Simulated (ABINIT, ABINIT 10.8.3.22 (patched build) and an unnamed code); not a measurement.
**NiO2 (P-3m1): one GW calculation in two programs**

Wanted: a cross-check of GW on NiO2 (P-3m1) between programs and kinds of potentials.

Calculated with ABINIT 10.8.3.22 (patched build) and the unnamed code; LDA and many-body steps on it, plane waves.

This is a report of a sequence of runs, with most program output left out.

In doubt: one-shot GW on d or f shells is unsure (steps 5, 6, 7), so the values of those runs are not to be relied on.

**1. The starting structure**

It takes space group P-3m1 (No. 164, trigonal). Conventional cell: a = 2.799 Å, b = 2.799 Å, c = 4.618 Å, α = 90.00°, β = 90.00°, γ = 120.00°. Nearest to Ni lie 6 O at 1.88 Å. Nearest to O lie 3 Ni at 1.88 Å. Farther neighbours and most contacts between anions are not listed.

The cell and positions are those that the Materials Project relaxed with its own functionals (PBE, PBE+U or r2SCAN), kept fixed.

**2. Empty states on the mesh, 3×3×2 mesh, 71 bands**

This step: ABINIT 10.8.3.22 (patched build); DFT, LDA, plane waves, norm-conserving pseudopotentials.

The sums over transitions need many empty states on a uniform mesh; this step solves for them.

run.abi reads:

```
acell 3*1.0 Angstrom
rprim 
  2.798781865034 -0.000000000008 0.000000000000
  -1.399390932510 2.423816194775 0.000000000000
  0.000000000000 0.000000000000 4.618273000000
ntypat 2
znucl 28 8
natom 3
typat 1 2 2
xred 
  0.000000000000 0.000000000000 0.500000000000
  0.666666666667 0.333333333333 0.706039000000
  0.333333333333 0.666666666667 0.293961000000
pp_dirpath "pseudos"
pseudos "Ni.upf, O.upf"
ecut 45
ngkpt 3 3 2
nshiftk 1
shiftk 0 0 0
kptopt 1
chksymbreak 0
iscf -2
irdden 1
istwfk *1
nband 71
nbdbuf 6
tolwfr 1e-09
nstep 60
prtvol 0
indata_prefix "in"
outdata_prefix "out"
tmpdata_prefix "tmp"
```

Command:

```
$ abinit run.abi > log
```

Numbers from this step:

| Item | Value |
| --- | --- |
| gap | 1.123 eV |
| k of the valence top | 0, 0, 0.5 |
| k of the conduction bottom | 0.3333, 0, 0.5 |
| least direct gap | 1.661 eV |
| k points computed | 6 |
| lowest point of the top converged band, above the valence top | 69.9510 eV |

On this mesh the gap is 1.123 eV.

The density comes from a self-consistent run that is not shown.

**3. Screening, 3×3×2 mesh, 35 bands, screening to 114.3 eV**

The RPA dielectric matrix is built and inverted for each q.

This step: RPA screening on LDA, plane waves, norm-conserving pseudopotentials.

Edit run.abi of step 2 so:

```diff
@@ -21,10 +21,11 @@
 chksymbreak 0
-iscf -2
-irdden 1
 istwfk *1
-nband 71
-nbdbuf 6
-tolwfr 1e-09
-nstep 60
-prtvol 0
+occopt 1
+irdwfk 1
+optdriver 3
+nband 35
+ecuteps 4.2
+inclvkb 2
+awtr 1
+symchi 1
 indata_prefix "in"
```

Command:

```
$ abinit run.abi > log
```

Numbers from this step:

```yaml
eps_infinity_with_local_fields_on_this_mesh_along_the_program_s_q_direction: 9.425
the_same_without_local_fields: 11.39
plasma_frequency: 36.34 eV
plane_waves_in_the_screening_matrix: 99
```

Local fields lower ε∞ by 17 %. On a Γ-centred mesh this coarse the value itself is usually too large, while a short band sum pulls it down.

**4. ABINIT, norm-conserving, Godby-Needs plasmon pole**

The self-energy is evaluated for the states that the input lists, and the levels follow from it, in one-shot runs by the linearised quasiparticle equation.

This step: G0W0 on LDA, plane waves, norm-conserving pseudopotentials.

Edit run.abi of step 3 so:

```diff
@@ -24,8 +24,19 @@
 irdwfk 1
-optdriver 3
+optdriver 4
 nband 35
+gwcalctyp 0
+ecutsigx 45
+symsigma 1
+nkptgw 3
+kptgw 
+  0.0000000000 0.0000000000 0.5000000000
+  0.3333333333 0.0000000000 0.5000000000
+  0.0000000000 0.0000000000 0.0000000000
+bdgw 
+  13 17
+  14 17
+  14 17
 ecuteps 4.2
-inclvkb 2
-awtr 1
-symchi 1
+irdscr 1
+ppmodel 1
 indata_prefix "in"
```

Command:

```
$ abinit run.abi > log
```

This step gave:

- G0W0 gap on the points computed: 2.005 eV
- starting gap on the mesh: 1.123 eV
- k of the valence top: 0, 0, 0.5
- k of the conduction bottom: 0.3333, 0, 0.5
- Z at the valence top: 0.711
- Z at the conduction bottom: 0.725
- least direct G0W0 gap on the computed points: 2.527 eV

The gap on the mesh goes from 1.12 eV to 2.00 eV, a correction of +0.88 eV.

**5. The unnamed code, norm-conserving, Godby-Needs plasmon pole**

This step: unnamed code; G0W0 on LDA, plane waves, norm-conserving pseudopotentials.

G0W0 replaces the xc potential by the self-energy, built once from these orbitals. Only a window of levels is corrected, while the sums run over the empty bands that the input names.

input.yaml reads:

```yaml
crystal:
  lattice:
    - [2.798781865, 0.0, 0.0]
    - [-1.3993909325, 2.4238161948, 0.0]
    - [0.0, 0.0, 4.618273]
  atoms:
    - { symbol: Ni, position: [0.0, 0.0, 0.5] }
    - { symbol: O, position: [0.6666666667, 0.3333333333, 0.706039] }
    - { symbol: O, position: [0.3333333333, 0.6666666667, 0.293961] }
kpoints:
  mp_grid: { grid: [3, 3, 2] }
hamiltonian:
  xc: lda
  pseudopotentials: { kind: nc, accuracy: standard }
scf:
  occupations: { method: fixed }
gw:
  n_empty_bands: 20
  ecut_chi: 114.29
  qp_bands: [v2, c2]
  qp_kpoints: [[0.0, 0.0, 0.5], [0.3333333333333, 0.0, 0.5], [0.0, 0.0, 0.0]]
  screening: { model: godby_needs }
  pair_densities: pseudo
  plasmon_pole_fit_frequency: 36.3366
basis:
  ecutwfc: 1224.51
```

Command:

```
$ dft run input.yaml --threads 1 --pin off --max-ram 1382MiB --backend cpu --events-out ev --progress --plain --runs-dir out
```

Run time: 3.3 s. Hardware: 1 thread; peak memory 0.24 GiB.

Numbers from this step:

```yaml
g0w0_gap_on_the_points_computed: 2.007 eV
starting_gap_on_the_mesh: 1.128 eV
z_at_the_valence_top: 0.7042
z_at_the_conduction_bottom: 0.7177
k_of_the_valence_top: 0, 0, -0.5
k_of_the_conduction_bottom: 0, 0.3333, -0.5
gap_by_the_linearised_equation: 2.014 eV
```

Against G0W0 in ABINIT (3×3×2 mesh, 35 bands, screening to 114.3 eV, Godby-Needs plasmon pole), the gap moves by +0.002 eV.

**6. The unnamed code, PAW, contour deformation**

This step: G0W0 on LDA, plane waves, PAW.

input.yaml, the sections that differ from step 5:

```yaml
hamiltonian:
  xc: lda
gw:
  n_empty_bands: 20
  ecut_chi: 114.29
  qp_bands: [v2, c2]
  qp_kpoints: [[0.0, 0.0, 0.5], [0.3333333333333, 0.0, 0.5], [0.0, 0.0, 0.0]]
  screening: { model: contour_deformation }
# crystal, kpoints, scf: as in step 5
# basis: removed
```

It took 1.6 s on 1 thread; peak memory 0.26 GiB.

Numbers from this step:

- G0W0 gap on the points computed: 1.963 eV
- starting gap on the mesh: 1.199 eV
- Z at the valence top: 0.6081
- Z at the conduction bottom: 0.6190
- k of the valence top: 0, 0, -0.5
- k of the conduction bottom: 0, 0.3333, -0.5
- gap by the linearised equation: 2.101 eV

Against G0W0 in ABINIT (3×3×2 mesh, 35 bands, screening to 114.3 eV, Godby-Needs plasmon pole), the gap moves by −0.042 eV.

**7. The unnamed code, norm-conserving, contour deformation**

This step: G0W0 on LDA, plane waves, norm-conserving pseudopotentials.

Edit input.yaml of step 6 so:

```diff
@@ -13,2 +13,3 @@
   xc: lda
+  pseudopotentials: { kind: nc, accuracy: standard }
 scf:
@@ -21 +22,4 @@
   screening: { model: contour_deformation }
+  pair_densities: pseudo
+basis:
+  ecutwfc: 1224.51
```

Wall time 3.3 s (1 thread); peak memory 0.24 GiB.

Numbers from this step:

| Property | Result |
| --- | --- |
| G0W0 gap on the points computed | 1.836 eV |
| starting gap on the mesh | 1.128 eV |
| k of the valence top | 0, 0, -0.5 |
| k of the conduction bottom | 0, 0.3333, -0.5 |
| gap by the linearised equation | 1.901 eV |

Against G0W0 in the unnamed code (3×3×2 mesh, 35 bands, screening to 114.29 eV, contour deformation), the gap moves by −0.127 eV.

**8. The runs together**

Times are wall times on the hardware named with each run, good to a factor of about two.

| run | mesh | bands | screening cutoff (eV) | DFT gap (eV) | gap on the mesh (eV) | direct (eV) | ε∞ used | time |
| --- | --- | --- | --- | --- | --- | --- | --- | --- |
| ABINIT, norm-conserving, Godby-Needs plasmon pole | 3×3×2 | 35 | 114.3 | 1.123 | 2.005 | 2.527 | 9.43 | - |
| unnamed code, norm-conserving, Godby-Needs plasmon pole | 3×3×2 | 35 | 114.29 | 1.128 | 2.007 | - | 8.79 | 3.3 s |
| unnamed code, PAW, contour deformation | 3×3×2 | 35 | 114.29 | 1.199 | 1.963 | - | 8.66 | 1.6 s |
| unnamed code, norm-conserving, contour deformation | 3×3×2 | 35 | 114.29 | 1.128 | 1.836 | - | 8.79 | 3.3 s |

**9. Summary of results**

```
ABINIT, norm-conserving, Godby-Needs plasmon pole : 2.005 eV
unnamed code, norm-conserving, Godby-Needs plasmon pole : 2.007 eV
unnamed code, PAW, contour deformation                  : 1.963 eV
unnamed code, norm-conserving, contour deformation      : 1.836 eV
known limits                                      : not at the basis limit; no spin polarisation; d states lean on the start; coarse k mesh
```

**Reading.** The unnamed code, norm-conserving, Godby-Needs plasmon pole lies +0.002 eV from ABINIT, norm-conserving, Godby-Needs plasmon pole; the starts differ by +0.005 eV and the shifts by −0.002 eV. The unnamed code solves the quasiparticle equation for its root while ABINIT linearises it; linearised, the unnamed code gives 2.013 eV, +0.008 eV from ABINIT. The unnamed code, PAW, contour deformation lies −0.042 eV from ABINIT, norm-conserving, Godby-Needs plasmon pole; the starts differ by +0.076 eV and the shifts by −0.118 eV. The unnamed code solves the quasiparticle equation for its root while ABINIT linearises it; linearised, the unnamed code gives 2.101 eV, +0.096 eV from ABINIT. The unnamed code, norm-conserving, contour deformation lies −0.169 eV from ABINIT, norm-conserving, Godby-Needs plasmon pole; the starts differ by +0.005 eV and the shifts by −0.173 eV. The unnamed code solves the quasiparticle equation for its root while ABINIT linearises it; linearised, the unnamed code gives 1.901 eV, −0.104 eV from ABINIT. Rows with PAW differ in potentials and in the treatment of core-valence exchange; only pairs with norm-conserving files and the same frequency model test the programs themselves. The unnamed code builds its density on the GW mesh itself and its time holds the whole chain; ABINIT read a density from a denser mesh. Bands and cutoff are finite, so the gap is not at the basis limit. The miss can reach some tenths of an eV and take either sign; the mesh is an error of its own. In the G0W0 runs levels were corrected at 3 k points alone, so a gap called «on the mesh» is the least over those, and an edge elsewhere would be missed. A denser mesh or path gives a starting gap of 0.87 eV: the GW mesh misses a band edge, so its gaps are not the fundamental one. Mesh or cutoff lie under what a gap needs, so these runs test behaviour and cost; their gaps are not to be quoted. The 3×3×2 mesh is coarse for this cell (its supercell is 8 Å along the shortest edge). The RPA ε∞ on it, from the LDA start, is 3.17 and 11.60; such meshes misread the long-range screening, most where the gap is narrow. The runs have no spin polarisation. For a closed low-spin shell that is the natural state; where a d or f shell is open it is a constraint, and the gap is then not the crystal's own. With d states at the gap, one-shot GW leans hard on its start. The program marks a band-edge row as in doubt, so the gap is less sure than its digits.

[Paths, hosts, dates, memory and timing lines, banners, echoed tables and standing remarks are left out of the program output.]

[Logs are printed without paths, hosts, clocks, repeated set-up lines and the standing remarks that a program may print on its own settings, such as how far it seeks lower states.]

[Runs of the session that timed out or met a known fault of the program may be left out.]

[Hosts, paths, dates, database ids (printed as entryN), source tags and the programs' standing remarks are cut or masked in the printed files.]

[G0W0 gaps are taken among the corrected bands and points alone; a level outside them can change the order at an edge.]

[Where the unnamed code stands beside ABINIT at settings called matched, ABINIT's density can come from a denser mesh and the files from another edition; pairs whose starting gaps differed by over 0.03 eV were left out, so agreement reads better than it is.]
